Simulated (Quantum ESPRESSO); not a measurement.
# AgBr: pressure against volume, fitted and tested on a withheld row

The database entry behind the starting cell differs from later determinations by our own check (about 0.6 % short of the room-temperature cell), so it need not match the best structure at ambient conditions.

System: AgBr, 1 Ag and 1 Br in the cell, space group Fm-3m. From the study “AgBr (Fm-3m): a volume series of phonon spectra”.

Method: DFT PBE, scalar-relativistic, plane waves, GBRV ultrasoft pseudopotentials (Quantum ESPRESSO 7.5). Settings shared by all rows: cutoff 40 Ry, 8×8×8 k-mesh, fixed occupations, SCF threshold 1.00e-12 Ry. Imaginary modes appear at V/V0 = 1.04, 1.06 and 1.085, so too few stable volumes remain for a free-energy fit. The printed pressures lie 0.60 GPa below −dE/dV of the same runs on average, in a series that spans 3.6 GPa: energy and stress disagree, as they do when the basis is incomplete, so the pressures are not converged, and volume, bulk modulus and expansion from the fit are rough. The supercell is small, so only a few wavevectors are exact.

Each row is one run; the cell is scaled evenly and the fractional positions agree within 0.0002.

Results; the value marked ? is withheld (times on 4 MPI ranks of Intel Xeon 6975P-C (Granite Rapids), shared host):

```tsv
volume (Å³/atom)	pressure (GPa)	time
24.113	?	3.6 s
24.605	-0.079	3.7 s
25.097	-0.847	3.6 s
25.589	-1.526	3.7 s
26.082	-2.124	3.9 s
26.697	-2.766	4.3 s
```

**Question.** What pressure should the row at volume = 24.113 Å³/atom hold? Fit a suitable law to the other rows.

**Law.** The bulk modulus is B = −dP/d ln V, and it changes with volume, so the pressure is fitted as a parabola in u = ln(V/25.589). In symbols, P = c0 + c1 u + c2 u², with pressure in GPa.

**Fit.** Least squares on 5 rows gives c0 = -1.52575, c1 = -33.2099 and c2 = 93.539.

```tsv
volume (Å³/atom)	u	computed	fit	computed − fit
24.605	-0.039213	-0.079	-0.0797	0.0007
25.097	-0.019414	-0.847	-0.8457	-0.0013
25.589	0	-1.526	-1.5257	-0.0003
26.082	0.019083	-2.124	-2.1254	0.0014
26.697	0.042389	-2.766	-2.7654	-0.0006
```

At V = 25.589, where u = 0, the slope gives B = −dP/d ln V = 33.2 GPa. The fit crosses zero pressure at u = -0.0412, V = 24.56 Å³/atom.

The printed pressures lie about 0.61 GPa under −dE/dV of the same runs, a sign of an unconverged basis, so the zero of this fit need not be the minimum of the energy.

**Prediction.** At volume = 24.113 Å³/atom, u = -0.059411, so the law predicts 0.7775 GPa. The computed value is 0.799 GPa, 0.0215 above the prediction (2.8 % of it). The row lies beyond the fitted rows, so this is an extrapolation. The miss is 23 times the rms residual of the fit, 0.0009.

[Logs are printed without paths, hosts, clocks, repeated set-up lines and the standing remarks that a program may print on its own settings, such as how far it seeks lower states.]

[Hosts, paths, dates, database ids (printed as entryN), source tags and the programs' standing remarks are cut or masked in the printed files.]

[A step with changed settings may run another functional than the one named; its input shows which.]
